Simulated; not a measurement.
# Screening in BaCu2SnS4 (P3_121), part 2 of 2

Aim: the electronic dielectric constant of BaCu2SnS4 (P3_121) by perturbation theory, a sum over states and the RPA step of G0W0.

Linear response on r2SCAN, plane waves, PAW. Known limits of the many-body steps: not at the basis limit; d shell near the gap, gap tends to lie low; no spin-orbit coupling.

So far. Step 2 (Response to a homogeneous field): One over ε∞ averages 0.12, well under the quarter of exact exchange in PBE0, which by this rule of thumb may open the gap too far. Step 3 (Independent-particle spectrum): The sum gives ε∞ = 8.89 and 8.28 without local fields.

In doubt: one-shot GW on d or f shells is unsure (step 4), so the values of those runs are not to be relied on; the program warns that the response may not be converged on this k-mesh (step 2), which bears on dielectric and field responses.

## (3) Independent-particle spectrum (continued)

Level of this step: independent-particle optics on r2SCAN, plane waves, PAW.

Independent particles, no local fields, Gaussian width 0.2 eV. Loss function against photon energy; read off at these points:

```csv
photon energy (eV),xx=yy,zz
0.0,0,0
1.0,0.0188,0.0112
2.0,0.0669,0.0645
3.0,0.0654,0.0514
4.0,0.0766,0.0722
5.0,0.0972,0.102
6.0,0.126,0.131
7.0,0.143,0.142
8.0,0.173,0.156
9.0,0.235,0.223
10.0,0.334,0.300
11.0,0.397,0.365
12.0,0.556,0.497
13.0,0.758,0.766
14.0,0.975,0.972
14.6,1.18,1.33
14.8,1.22,1.28
15.0,1.11,1.22
16.0,0.853,0.941
17.0,0.678,0.654
18.0,0.756,0.782
19.0,1.02,1.10
20.0,1.70,1.63
21.0,2.48,2.31
21.6,2.67,2.68
21.7,2.66,2.74
22.0,2.46,2.64
23.0,1.90,1.97
24.0,1.24,1.15
25.0,0.758,0.696
```

## (4) RPA screening from the G0W0 run

Now the one-shot GW correction: screening in the RPA, then the self-energy of the levels asked for.

This step: G0W0 on r2SCAN, plane waves, PAW.

Contents of input.yaml:

```yaml
crystal:
  lattice:
    - [6.4365004231, 0.0, 0.0]
    - [-3.2182502115, 5.5741728779, 0.0]
    - [0.0, 0.0, 15.830995]
  atoms:
    - { symbol: Ba, position: [0.426402, 0.426402, 0.5] }
    - { symbol: Ba, position: [0.0, 0.573598, 0.16666667] }
    - { symbol: Ba, position: [0.573598, 0.0, 0.83333333] }
    - { symbol: Cu, position: [0.369782, 0.43384, 0.745199] }
    - { symbol: Cu, position: [0.935942, 0.56616, 0.92146767] }
    - { symbol: Cu, position: [0.43384, 0.369782, 0.254801] }
    - { symbol: Cu, position: [0.064058, 0.630218, 0.41186567] }
    - { symbol: Cu, position: [0.56616, 0.935942, 0.07853233] }
    - { symbol: Cu, position: [0.630218, 0.064058, 0.58813433] }
    - { symbol: Sn, position: [0.704992, 0.0, 0.33333333] }
    - { symbol: Sn, position: [0.0, 0.704992, 0.66666667] }
    - { symbol: Sn, position: [0.295008, 0.295008, 0.0] }
    - { symbol: S, position: [0.765195, 0.65191, 0.335819] }
    - { symbol: S, position: [0.886715, 0.234805, 0.00248567] }
    - { symbol: S, position: [0.34809, 0.113285, 0.66915233] }
    - { symbol: S, position: [0.113285, 0.34809, 0.33084767] }
    - { symbol: S, position: [0.234805, 0.886715, 0.99751433] }
    - { symbol: S, position: [0.65191, 0.765195, 0.664181] }
    - { symbol: S, position: [0.939587, 0.440447, 0.54641] }
    - { symbol: S, position: [0.50086, 0.060413, 0.21307667] }
    - { symbol: S, position: [0.060413, 0.50086, 0.78692333] }
    - { symbol: S, position: [0.440447, 0.939587, 0.45359] }
    - { symbol: S, position: [0.49914, 0.559553, 0.12025667] }
    - { symbol: S, position: [0.559553, 0.49914, 0.87974333] }
kpoints:
  mp_grid: { grid: [6, 6, 2] }
hamiltonian:
  xc: r2scan
scf:
  occupations: { method: fixed }
gw:
  n_empty_bands: 1487
  ecut_chi: 110.0
  qp_bands: [v2, c2]
  qp_kpoints: band_edges
  screening: { model: contour_deformation }
```

Command:

```sh
> dft run input.yaml --threads 32 --pin off --max-ram 129024MiB --backend cuda --events-out ev --progress --plain --runs-dir out --devices 1 --max-vram 157GiB  # rebuilt from the run's record
```

Numbers of over 12 decimals in the logs are rounded to 6 here.

The log of the run:

```text
GPUs: using 1 of 1 available (devices: 1).
[...]
Crystal: 24 atoms, lattice volume = 567.987 Å³
Basis set: ecut = 500 eV, 14439 PW (Γ), exchange–correlation on 192×192×480 points (64 copies of the dense FFT grid, shifted against one another)
Bands: 155, of which v1, the nominal top of the filled ones, is band 129 counted from 1 (128 counted from 0)
Symmetry: 6 space group operations
[...]
k-points: 14 of 72 (time reversal used)
[...]
1   130      8.7153   -13.4439    -2.7383   -16.4531  0.7502     8.9889     8.9863  root
     1   131      8.7153   -13.4439    -2.7383   -16.4531  0.7502     8.9889     8.9863  root
[...]
13   128      7.2063   -34.6005     5.6493   -28.8602  0.6703     7.1149     7.1152  root
    13   129      7.2063   -34.6005     5.6493   -28.8602  0.6703     7.1149     7.1152  root
    13   130      8.8963   -13.5294    -2.9698   -16.8507  0.7474     9.2532     9.2478  root
    13   131      8.8963   -13.5294    -2.9698   -16.8507  0.7474     9.2532     9.2478  root
[key lines of the parts left out:]
SCF converged after 9 iterations
```

It took 7 min on 1 × NVIDIA GB200 with 32 threads of Arm Neoverse V2, shared host; peak memory 18 GiB.

This step gave:

```yaml
bands_summed: 1616
rpa_eps_infinity_on_this_mesh_eigenvalues: 7.579, 8.444, 8.444
plane_waves_in_the_screening_matrix: 1515
g0w0_gap_on_the_mesh: 0.9308 eV
k_of_the_valence_top: 0, 0, 0
k_of_the_conduction_bottom: 0, 0, 0
starting_gap_on_the_mesh: 0.6419 eV
least_direct_g0w0_gap_on_the_computed_points: 0.9308 eV
```

The gap on the mesh goes from 0.64 eV to 0.93 eV, a correction of +0.29 eV. Between the two edge states, bare exchange in place of the xc potential would open the gap by 8.33 eV, and correlation takes back 8.05 eV.

Mean over the mesh in bins of 0.25 1/Å. The static inverse dielectric function, diagonal by length of q+G:

```csv
length of q+G (Å⁻¹),"static inverse dielectric function, diagonal"
0.26,0.160
0.51,0.220
0.76,0.296
1.00,0.372
1.26,0.450
1.51,0.519
1.75,0.583
2.00,0.644
2.25,0.696
2.50,0.741
2.75,0.780
3.00,0.813
3.25,0.842
3.50,0.867
3.75,0.889
4.00,0.908
4.25,0.926
4.50,0.940
4.75,0.952
5.00,0.962
5.25,0.970
```

## (5) The values together

Times are wall times on 1 × NVIDIA GB200 with 32 threads of Arm Neoverse V2, shared host, good to a factor of about two.

```csv
method,mesh,"ε∞, low",middle,high,mean,time
perturbation theory (local fields and xc kernel),6×6×2 (response on 256 points),7.89,8.34,8.34,8.19,77 s
sum over states (no local fields),6×6×2,8.28,8.89,8.89,8.69,59 s
"RPA with local fields, on the GW mesh",6×6×2,7.58,8.44,8.44,8.16,7 min
```

## (6) Summary of results

```json
{
 "perturbation theory (local fields and xc kernel)": "7.89, 8.34, 8.34",
 "sum over states (no local fields)": "8.28, 8.89, 8.89",
 "RPA with local fields, on the GW mesh": "7.58, 8.44, 8.44"
}
```

Mean Born effective charge: Ba1 2.79, Cu4 0.77, Sn10 3.02, S13 -1.79, S19 -1.89 e. The most distinct maxima of the ε₂ (xx=yy) lie at 1.8, 4.2 and 6.6 eV, the highest at 6.6 eV. The most distinct maxima of the loss function (xx=yy) lie at 14.8 and 21.6 eV, the highest at 21.6 eV. The sum without local fields gives 8.69 in the mean against 8.19 by perturbation theory; local fields lower ε∞ and the xc kernel gives part of it back, though the sum also carries the error of its own mesh. The RPA values on the 6×6×2 mesh average 1.00 times those of perturbation theory (means 8.16 and 8.19). Without the xc kernel RPA should lie a little lower; here the means agree. r2SCAN usually puts the gap too low, which tends to raise ε∞. Ions are clamped, so the lattice part of the static constant is not in these numbers.

[Paths, hosts, dates, memory and timing lines, banners, echoed tables and standing remarks are left out of the program output.]

[Logs are printed without paths, hosts, clocks, repeated set-up lines and the standing remarks that a program may print on its own settings, such as how far it seeks lower states.]

[Runs of the session that timed out or met a known fault of the program may be left out.]

[Cells called generated may have been cut or substituted from an entry of the Crystallography Open Database or the Materials Project.]

[Hosts, paths, dates, database ids (printed as entryN), source tags and the programs' standing remarks are cut or masked in the printed files.]
